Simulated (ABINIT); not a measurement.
# GaS (P6_3/mmc): G0W0 in ABINIT against the screening cutoff in the self-energy, part 2 of 2

How does the gap of GaS (P6_3/mmc) converge in the screening cutoff in the self-energy?

ABINIT 10.8.3; PBE and many-body steps on it, plane waves. Known limits of the many-body steps: not at the basis limit; exchange with frozen shells missing; no spin-orbit coupling; coarse k mesh.

So far. Step 2 (Screening, 3×3×1 mesh, 429 bands, screening to 176.9 eV): Local fields lower ε∞ by 13 %. On a Γ-centred mesh this coarse the value itself is usually too large, while a short band sum pulls it down. Step 5 (2.3 Ha): The gap on the mesh goes from 1.65 eV to 2.46 eV, a correction of +0.81 eV.

## (6) 3.2 Ha

Level of this step: G0W0 on PBE, plane waves, norm-conserving pseudopotentials (ABINIT).

Contents of run.abi:

```
acell 3*1.0 Angstrom
rprim 
  3.585000000019 -0.000000000004 0.000000000000
  -1.792500000006 3.104701072586 0.000000000000
  0.000000000000 0.000000000000 15.500000000000
ntypat 2
znucl 31 16
natom 8
typat 1 1 1 1 2 2 2 2
xred 
  0.333333333333 0.666666666667 0.170000000000
  0.666666666667 0.333333333333 0.670000000000
  0.333333333333 0.666666666667 0.330000000000
  0.666666666667 0.333333333333 0.830000000000
  0.333333333333 0.666666666667 0.600000000000
  0.666666666667 0.333333333333 0.100000000000
  0.333333333333 0.666666666667 0.900000000000
  0.666666666667 0.333333333333 0.400000000000
pp_dirpath "pseudos"
pseudos "Ga.upf, S.upf"
ecut 36
ngkpt 3 3 1
nshiftk 1
shiftk 0 0 0
kptopt 1
chksymbreak 0
istwfk *1
occopt 1
irdwfk 1
optdriver 4
nband 429
gwcalctyp 0
ecutsigx 36
symsigma 1
nkptgw 1
kptgw 
  0.0000000000 0.0000000000 0.0000000000
bdgw 
  36 40
ecuteps 3.2
irdscr 1
ppmodel 1
indata_prefix "in"
outdata_prefix "out"
tmpdata_prefix "tmp"
```

On the command line:

```
> OMP_NUM_THREADS=1 mpirun -n 8 abinit run.abi > log
```

What it wrote:

```text
.Version 10.8.3 of ABINIT. v10.8.2 released Aug 2026.

 Symmetries : space group P6_3/m m c (#194); Bravais hP (primitive hexag.)
[... echo of the input left out ...]
== DATASET  1 ==================================================================
-   mpi_nproc: 8, omp_nthreads: 1 (-1 if OMP is not activated)

--- !DatasetInfo
iteration_state: {dtset: 1, }
dimensions: {natom: 8, nkpt: 3, mband: 429, nsppol: 1, nspinor: 1, nspden: 1, mpw: 12039, }
cutoff_energies: {ecut:  36.0, pawecutdg:  -1.0, }
[...]
38   3.710 -13.127 -15.447   1.455   0.784  -0.276 -13.805  -0.678   3.032
       39   5.361 -12.227  -7.850  -4.150   0.795  -0.258 -12.046   0.181   5.542
       40   6.061 -12.630  -8.049  -4.246   0.790  -0.265 -12.366   0.265   6.326

== END DATASET(S) ==============================================================
================================================================================

 -outvars: echo values of variables after computation  --------
           etotal      0.0000000000E+00
            nband         429
             nkpt           3
          spgroup         194
 [... the other variables as echoed above ...]

 Calculation completed.
```

It took 17 s on 8 MPI ranks of AMD EPYC 7R43, shared host; peak memory 2.5 GiB; 2.2 min of CPU time.

Numbers from this step:

```yaml
g0w0_gap_on_the_points_computed: 2.51 eV
starting_gap_on_the_mesh: 1.651 eV
k_of_the_valence_top: 0, 0, 0
k_of_the_conduction_bottom: 0, 0, 0
least_direct_g0w0_gap_on_the_computed_points: 2.51 eV
```

Against the run before, the gap moves by +0.045 eV.

## (7) 4.9 Ha

run.abi: that of step 6 with these lines changed.

```diff
@@ -39,3 +39,3 @@
   36 40
-ecuteps 3.2
+ecuteps 4.9
 irdscr 1
```

What it wrote:

```text
.Version 10.8.3 of ABINIT. v10.8.2 released Aug 2026.

 Symmetries : space group P6_3/m m c (#194); Bravais hP (primitive hexag.)
[... echo of the input left out ...]
== DATASET  1 ==================================================================
-   mpi_nproc: 8, omp_nthreads: 1 (-1 if OMP is not activated)

--- !DatasetInfo
iteration_state: {dtset: 1, }
dimensions: {natom: 8, nkpt: 3, mband: 429, nsppol: 1, nspinor: 1, nspden: 1, mpw: 12039, }
cutoff_energies: {ecut:  36.0, pawecutdg:  -1.0, }
[...]
38   3.710 -13.127 -15.447   1.353   0.781  -0.280 -13.882  -0.755   2.955
       39   5.361 -12.227  -7.850  -4.225   0.793  -0.261 -12.106   0.121   5.482
       40   6.061 -12.630  -8.049  -4.319   0.788  -0.269 -12.423   0.207   6.268

== END DATASET(S) ==============================================================
================================================================================

 -outvars: echo values of variables after computation  --------
           etotal      0.0000000000E+00
            nband         429
             nkpt           3
          spgroup         194
 [... the other variables as echoed above ...]

 Calculation completed.
```

Wall time 29 s (8 MPI ranks); peak memory 3.2 GiB; 3.9 min of CPU time.

This step gave:

```
G0W0 gap on the points computed              : 2.527 eV
starting gap on the mesh                     : 1.651 eV
k of the valence top                         : 0, 0, 0
k of the conduction bottom                   : 0, 0, 0
least direct G0W0 gap on the computed points : 2.527 eV
```

Against the run before, the gap moves by +0.017 eV.

## (8) 6.5 Ha

run.abi: that of step 7 with these lines changed.

```diff
@@ -39,3 +39,3 @@
   36 40
-ecuteps 4.9
+ecuteps 6.5
 irdscr 1
```

What it wrote:

```text
.Version 10.8.3 of ABINIT. v10.8.2 released Aug 2026.

 Symmetries : space group P6_3/m m c (#194); Bravais hP (primitive hexag.)
[... echo of the input left out ...]
== DATASET  1 ==================================================================
-   mpi_nproc: 8, omp_nthreads: 1 (-1 if OMP is not activated)

--- !DatasetInfo
iteration_state: {dtset: 1, }
dimensions: {natom: 8, nkpt: 3, mband: 429, nsppol: 1, nspinor: 1, nspden: 1, mpw: 12039, }
cutoff_energies: {ecut:  36.0, pawecutdg:  -1.0, }
[...]
38   3.710 -13.127 -15.447   1.320   0.780  -0.282 -13.907  -0.780   2.930
       39   5.361 -12.227  -7.850  -4.250   0.792  -0.262 -12.126   0.101   5.462
       40   6.061 -12.630  -8.049  -4.340   0.788  -0.270 -12.441   0.190   6.251

== END DATASET(S) ==============================================================
================================================================================

 -outvars: echo values of variables after computation  --------
           etotal      0.0000000000E+00
            nband         429
             nkpt           3
          spgroup         194
 [... the other variables as echoed above ...]

 Calculation completed.
```

Wall time 55 s (8 MPI ranks); peak memory 4 GiB; 7.2 min of CPU time.

Numbers from this step:

| Item | Value |
| --- | --- |
| G0W0 gap on the points computed | 2.532 eV |
| starting gap on the mesh | 1.651 eV |
| k of the valence top | 0, 0, 0 |
| k of the conduction bottom | 0, 0, 0 |
| least direct G0W0 gap on the computed points | 2.532 eV |

Against the run before, the gap moves by +0.005 eV.

## (9) The runs together

Times are wall times on 8 MPI ranks of AMD EPYC 7R43, shared host, good to a factor of about two. A run's time includes the screening step that it read.

```csv
run,mesh,bands,screening cutoff (eV),DFT gap (eV),gap on the mesh (eV),direct (eV),ε∞ used,time
0.7 Ha,3×3×1,429,19,1.651,2.594,2.594,9.69,3.9 min
1.3 Ha,3×3×1,429,35.4,1.651,2.398,2.398,9.69,3.9 min
2.3 Ha,3×3×1,429,62.6,1.651,2.465,2.465,9.69,4 min
3.2 Ha,3×3×1,429,87.1,1.651,2.510,2.510,9.69,4 min
4.9 Ha,3×3×1,429,133.3,1.651,2.527,2.527,9.69,4.3 min
6.5 Ha,3×3×1,429,176.9,1.651,2.532,2.532,9.69,4.7 min
```

## (10) Results

```yaml
0p7_ha: 2.594 eV
1p3_ha: 2.398 eV
2p3_ha: 2.465 eV
3p2_ha: 2.510 eV
4p9_ha: 2.527 eV
6p5_ha: 2.532 eV
known_limits: not at the basis limit; exchange with frozen shells missing; no spin-orbit coupling; coarse k mesh
```

**Reading.** The setting moved: screening cutoff in the self-energy. From 0.7 Ha to 6.5 Ha the gap moves by −0.06 eV, not steadily: it passes through 2.40 eV. It holds to 0.03 eV from 3.2 Ha on. Bands and screening cutoff are coupled, so a series along one setting does not show full convergence. Bands and cutoff are finite, so the gap is not at the basis limit. The miss can reach some tenths of an eV and take either sign; the mesh is an error of its own. In the G0W0 runs levels were corrected at 1 k point alone, so a gap called «on the mesh» is the least over those, and an edge elsewhere would be missed. The 3×3×1 mesh is coarse for this cell, which bears on the long-range parts of exchange and screening. The norm-conserving file of at least one element keeps a d shell over frozen s and p shells of the same row. Exchange with those shells is missing from the self-energy, an error of 0.3 to 0.9 eV in cases checked, whose sign depends on which edge lies on those atoms. The many-body steps are scalar-relativistic: spin-orbit coupling is not in them.

[Paths, hosts, dates, memory and timing lines, banners, echoed tables and standing remarks are left out of the program output.]

[Logs are printed without paths, hosts, clocks, repeated set-up lines and the standing remarks that a program may print on its own settings, such as how far it seeks lower states.]

[Runs of the session that timed out or met a known fault of the program may be left out.]

[Hosts, paths, dates, database ids (printed as entryN), source tags and the programs' standing remarks are cut or masked in the printed files.]

[G0W0 gaps are taken among the corrected bands and points alone; a level outside them can change the order at an edge.]

[Where the unnamed code stands beside ABINIT at settings called matched, ABINIT's density can come from a denser mesh and the files from another edition; pairs whose starting gaps differed by over 0.03 eV were left out, so agreement reads better than it is.]
